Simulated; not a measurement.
## Formation energy and levels of the vacancy V_O in ThGeO4 (I4_1/amd)

Charge states of V_O in ThGeO4 (I4_1/amd), set against the band edges. Model: a cell of 48 host atoms with 1 O taken out.

Calculated with an electronic-structure code; place-levels on PBEsol runs: charge-transition levels and formation energies with image-charge correction and potential alignment at the atomic sites.

## 1. Starting point

The cell holds 47 atoms: 8 Th, 8 Ge and 31 O. Its edges and angles: a = 9.748 Å, b = 9.748 Å, c = 10.235 Å, α = 58.3°, β = 58.3°, γ = 63.3°. It derives from ThGeO4 (space group I4_1/amd). Nearest the centre at fractional (0.319, 0.502, 0.498): Ge15 at 1.76 Å, Th5 at 2.34 Å, Th2 at 2.48 Å, O19 at 2.64 Å, O40 at 2.74 Å, O33 at 2.99 Å, O46 at 2.99 Å, O21 at 3.11 Å.

Screening for the image-charge correction: ε∞ = (3.93, 3.93, 4.27), ε0 = (14.55, 14.55, 13.71), from a response run on this crystal (DFPT, PBEsol) at that run's own cell.

The cell's shortest repeat is 9.7 Å.

## 2. The runs of each charge state

A transition level is the Fermi level at which two charge states cost the same, so each charge needs its own total energy, at its own relaxed structure.

Random displacements of about 0.05 Å break the site symmetry at the start, so that the relaxation can reach a distorted minimum if there is one. Forces are taken at the zone centre alone. The cell holds 1 electron more than the neutral one, with a uniform background that keeps it neutral on the whole. The electron count is odd, so at least one spin is unpaired; this run locks the moment at 1 μB.

The sampling was tested on the host first: at the k-points planned (1x1x1 Gamma-centred) its energy lies 0.003 eV an atom from the dense-mesh value, under the bound of 0.02 eV set for this test; that bounds the host's error, not the defect's.

One of the inputs; charge, spin and start change from state to state.

The input, qm1_M1.relax/input.yaml:

```yaml
crystal:
  lattice:
    - [0.0, 7.23753662, 6.53044721]
    - [7.23753662, 0.0, 6.53044721]
    - [7.23753662, 7.23753662, 0.0]
  atoms:
    - { symbol: Th, position: [0.0, 0.0, 0.5] }
    - { symbol: Th, position: [0.25, 0.25, 0.75] }
    - { symbol: Th, position: [0.5, 0.5, 0.0] }
[... 2 atom lines left out ...]
    - { symbol: Th, position: [0.375, 0.875, 0.625] }
[... 3 atom lines left out ...]
    - { symbol: Ge, position: [0.375, 0.875, 0.125] }
    - { symbol: Ge, position: [0.625, 0.125, 0.375] }
    - { symbol: Ge, position: [0.875, 0.375, 0.625] }
    - { symbol: Ge, position: [0.0, 0.0, 0.0] }
[... 2 atom lines left out ...]
    - { symbol: Ge, position: [0.75, 0.75, 0.75] }
[... 3 atom lines left out ...]
    - { symbol: O, position: [0.75179468, 0.56917169, 0.93082831] }
[... 1 atom line left out ...]
    - { symbol: O, position: [0.37679468, 0.69417169, 0.12320532] }
    - { symbol: O, position: [0.62679468, 0.94417169, 0.37320532] }
[... 2 atom lines left out ...]
    - { symbol: O, position: [0.44417169, 0.12679468, 0.55582831] }
    - { symbol: O, position: [0.69417169, 0.37679468, 0.80582831] }
[... 5 atom lines left out ...]
    - { symbol: O, position: [0.24820532, 0.43082831, 0.25179468] }
    - { symbol: O, position: [0.49820532, 0.68082831, 0.50179468] }
[... 2 atom lines left out ...]
    - { symbol: O, position: [0.12320532, 0.80582831, 0.69417169] }
[... 1 atom line left out ...]
    - { symbol: O, position: [0.62320532, 0.30582831, 0.19417169] }
[... 1 atom line left out ...]
    - { symbol: O, position: [0.05582831, 0.37320532, 0.62679468] }
[... 1 atom line left out ...]
    - { symbol: O, position: [0.55582831, 0.87320532, 0.12679468] }
[... 3 atom lines left out ...]
    - { symbol: O, position: [0.68082831, 0.49820532, 0.31917169] }
    - { symbol: O, position: [0.93082831, 0.74820532, 0.56917169] }
  supercell: [1, 1, 1]
  defects: [{ vacancy: 29 }]
total_charge: -1
basis:
  ecutwfc: 420
  xc_grid: 2
hamiltonian:
  xc: pbesol
kpoints:
  mp_grid: { grid: [1, 1, 1] }
magnetization:
  spin_polarized: true
  initial_magnetization: 1
  spin_locking: { lock_magnetization: hard }
scf:
  occupations: { method: fixed }
  max_iter: 60
output:
  forces: true
  charged_corrections:
    epsilon: [3.93, 3.93, 4.27]
    static_epsilon: [14.55, 14.55, 13.71]
relax:
  f_tol: 0.02
  max_steps: 80
  random_displacement: { amplitude: 0.05, seed: 6469 }
checkpoint:
  write: "../qm1_M1.relax.run"
  compress: false
  write_wavefunctions: true
  write_every: 100000
```

Command:

```console
dft run input.yaml --threads 4 --pin off --max-ram 7536MiB --backend cpu --events-out ev --progress --plain --runs-dir out
```

The relaxed structure is kept and the sampling changed to a 2×2×2 shifted mesh.

The run of this state that the levels use, under PBEsol:

The input, qm1_M1.point/input.yaml:

```yaml
crystal:
  checkpoint: "../qm1_M1.relax.run"
  host: checkpoint
total_charge: -1
basis:
  ecutwfc: 420
  xc_grid: 2
hamiltonian:
  xc: pbesol
kpoints:
  mp_grid: { grid: [2, 2, 2], shift: [0.5, 0.5, 0.5] }
magnetization:
  spin_polarized: true
  initial_magnetization: 1
  spin_locking: { lock_magnetization: hard }
scf:
  occupations: { method: fermi_dirac, width: 0.01 }
  max_iter: 60
output:
  forces: true
  eigenvalues: true
  charged_corrections:
    epsilon: [3.93, 3.93, 4.27]
    static_epsilon: [14.55, 14.55, 13.71]
    defect_position: [0.319172, 0.501795, 0.498205]
  eigenstates: { localisation: true }
  populations: true
  efg: {}
checkpoint:
  read: "../qm1_M1.relax.run"
  write: "../qm1_M1.point.run"
  compress: false
  write_wavefunctions: false
  write_every: 100000
```

Relaxations under PBEsol at the zone centre alone; times on 4 threads of Arm Neoverse V1, shared host:

| charge | moment (μB) | occupations | outcome | steps | largest displacement against the far atoms (Å) | time |
| --- | --- | --- | --- | --- | --- | --- |
| −1 | 1 | fixed | converged | 7 | 0.32 | 58 s |
| 0 | 0 | fixed | converged | 7 | 0.32 | 27 s |
| +1 | 1 | fixed | converged | 6 | 0.14 | 49 s |
| +2 | 0 | fixed | converged | 18 | 1.22 | 72 s |

Single points under PBEsol at a 2×2×2 shifted mesh; times on 4 threads of Arm Neoverse V1, shared host:

| charge | moment (μB) | occupations | outcome | time |
| --- | --- | --- | --- | --- |
| −1 | 1 | fermi-dirac | converged | 2.1 min |
| 0 | 0 | fermi-dirac | converged | 52 s |
| +1 | 1 | fermi-dirac | converged | 1.9 min |
| +2 | 0 | fermi-dirac | converged | 53 s |

Distances (Å) from the ideal centre to the nearest atoms after relaxation with PBEsol:

| charge | moment (μB) | 1. | 2. | 3. | 4. | 5. | 6. |
| --- | --- | --- | --- | --- | --- | --- | --- |
| −1 | 1 | Ge 1.46 | Th 2.42 | Th 2.54 | O 2.58 | O 2.59 | O 2.98 |
| 0 | 0 | Ge 1.47 | Th 2.42 | Th 2.57 | O 2.60 | O 2.63 | O 2.99 |
| +1 | 1 | Ge 1.74 | Th 2.46 | O 2.58 | Th 2.60 | O 2.63 | O 3.01 |
| +2 | 0 | Th 2.50 | O 2.55 | Th 2.63 | O 2.70 | Ge 2.86 | O 2.93 |

## 3. place-levels, PBEsol

A charged cell interacts with its images and the background, and its potential has another zero than the host's. place-levels removes the first by a point-charge model, screened by the static dielectric constant since the ions have relaxed around the charge, and the second by comparing potentials at atoms far from the defect.

The host is a run of the defect-free crystal in the same cutoffs, grids and k-points, so that basis and sampling errors cancel in part in the differences. Its band edges come from a run of the primitive cell that searches the zone for them. Chemical potentials are energies per atom of O (O2 molecule), run with the same functional and cutoff.

The input, levels.point.yaml:

```yaml
host:
  run: host.point.run
  levels_from: { run: edges.point.run }
states: [qm1_M1.point.run, q0.point.run, qp1_M1.point.run, qp2.point.run]
geometry_from:
  qm1_M1.point.run: qm1_M1.relax.run
  q0.point.run: q0.relax.run
  qp1_M1.point.run: qp1_M1.relax.run
  qp2.point.run: qp2.relax.run
  host.point.run: host.relax.run
chemical_potentials:
  O:
    energy: -558.282649
    dataset: "<sha256 of the dataset>"
epsilon: [3.93, 3.93, 4.27]
static_epsilon: [14.55, 14.55, 13.71]
vertical:
  - { from: qm1_M1.point.run, to: qm1_M1.point_neutral.run }
  - { from: qp1_M1.point.run, to: qp1_M1.point_neutral.run }
  - { from: qp2.point.run, to: qp2.point_neutral.run }
```

Command:

```console
dft place-levels levels.point.yaml -- --threads 4 --pin off --max-ram 7536MiB
```

Numbers of over 12 decimals in the logs are rounded to 6 here.

Log:

```text
[... repeated set-up lines and file paths are left out, and long positions are rounded to six places ...]
(+2/+1) 1.902 eV above the valence edge, 1.997 eV under the conduction edge; not on the lower envelope
(+1/0) 1.125 eV above the valence edge, 2.774 eV under the conduction edge; not on the lower envelope
(0/-1) 3.949 eV above the valence edge (+4.484 eV without the band-filling correction), in the conduction band
(+2/0) 1.513 eV above the valence edge, 2.386 eV under the conduction edge: charges between them are lowest nowhere
formation energy of charge +2: +0.874 eV with the Fermi level at the valence edge
formation energy of charge +1: +2.776 eV with the Fermi level at the valence edge
formation energy of charge 0: +3.901 eV with the Fermi level at the valence edge
formation energy of charge -1: +7.850 eV with the Fermi level at the valence edge
vertical -1 to 0: no energy, since no alignment is typed
  the change from vertical[0].from (qm1_M1.point.run) to vertical[0].to (qm1_M1.point_neutral.run): by its potential at epsilon [3.93, 3.93, 4.27] it stands at 0.971 0.392 0.637, with an rms radius of about 4.2 Å (2.4 2.5 2.4 Å across the planes of the cell's [...]
vertical +1 to 0: no energy, since no alignment is typed
  the change from vertical[1].from (qp1_M1.point.run) to vertical[1].to (qp1_M1.point_neutral.run): by its potential at epsilon [3.93, 3.93, 4.27] it stands at 0.423 0.508 0.492, with an rms radius of about 1.6 Å (1.0 0.9 0.9 Å across the planes of the cell's [...]
vertical +2 to 0: no energy, since no alignment is typed
  the change from vertical[2].from (qp2.point.run) to vertical[2].to (qp2.point_neutral.run): by its potential at epsilon [3.93, 3.93, 4.27] it stands at 0.111 0.433 0.591, with an rms radius of about 4.0 Å (3.1 1.7 1.8 Å across the planes of the cell's [...]
  edges by pbesol of host.levels_from (edges.point.run), its mesh sampled to repeats of 36.42 Å (the valence edge +0.136 eV and the conduction edge -0.266 eV from those of the host's own run), gap 3.899 eV; the host is sampled to repeats of 19.50 Å
  the defect's cells are sampled to repeats of 19.50 Å, like sampling
  charge +2: -155934.4173 eV with its correction of +0.168 eV, at epsilon [14.55, 14.55, 13.71], aligned at sites: -0.2471 eV, mean over 13 atomic sites at or beyond 4.87 Å from the defect at [0.3192, 0.5018, 0.4982], with +0.000000 for the charge's moments [...]
  charge +1: -155924.7980 eV with its correction of +0.076 eV, at epsilon [14.55, 14.55, 13.71], aligned at sites: -0.0893 eV, mean over 13 atomic sites at or beyond 4.87 Å from the defect at [0.3192, 0.5018, 0.4982], with +0.046180 for the charge's moments [...]
  charge 0: +0.000 eV for its dipole among its images, +0.014 omitted
  charge -1: -155903.7540 eV with its correction of +0.238 eV, at epsilon [14.55, 14.55, 13.71], aligned at sites: -0.0722 eV, mean over 13 atomic sites at or beyond 4.87 Å from the defect at [0.3192, 0.5018, 0.4982], with -0.041778 for the charge's moments [...]
  of states[3] (qp2.point.run): it parts from the run at its places by a charge that spreads by about 3.1 Å along one vector (1.4 Å or more is wide), by its potential at epsilon [3.93, 3.93, 4.27], taken for that of held ions (one typed too small widens it), [...]
  of states[2] (qp1_M1.point.run): the far atoms show a dipole or second moment of the defect's charge, for which the correction takes or leaves out 1.245 eV: further moments aren't read, and the relaxed atoms' own pattern can pass for one, so compare a [...]
  of states[0] (qm1_M1.point.run): it parts from the run at its places by a charge that spreads by about 2.5 Å along one vector (1.4 Å or more is wide), by its potential at epsilon [3.93, 3.93, 4.27], taken for that of held ions (one typed too small widens [...]
  of vertical[0].from (qm1_M1.point.run): its moments are held at its close (magnetization.spin_locking), by a field of 0.190 eV a Bohr magneton, and its energy and levels are of the state that this holds: a run that lets them go can end lower; [...]
  of vertical[1].from (qp1_M1.point.run): its displacements don't fall off away from the defect: farther atoms stand 0.029 Å off the host's places. [...]
  of vertical[1].to (qp1_M1.point_neutral.run): its displacements don't fall off away from the defect: farther atoms stand 0.029 Å off the host's places. [...]
  of vertical[2].from (qp2.point.run): it parts from the run at its places by a charge that spreads by about 3.1 Å along one vector (1.4 Å or more is wide), by its potential at epsilon [3.93, 3.93, 4.27], taken for that of held ions (one typed too small [...]
```

The job ended after 0.45 s (4 threads of Arm Neoverse V1, shared host).

(Part 1 of 2 ends here.)

[Logs are printed without paths, hosts, clocks, repeated set-up lines and the standing remarks that a program may print on its own settings, such as how far it seeks lower states.]

[Hosts, paths, dates, database ids (printed as entryN), source tags and the programs' standing remarks are cut or masked in the printed files.]

[Where a table of states has a column of steps, it counts the stored structures, which are thinned; the runs took as many ionic steps or more.]

[A defect's name tells the site on which it was built; relaxed atoms can leave that site.]

[For some hosts the program warned that the k-mesh of the response run may be too coarse for force constants and the static dielectric constant; such warnings are not shown here.]
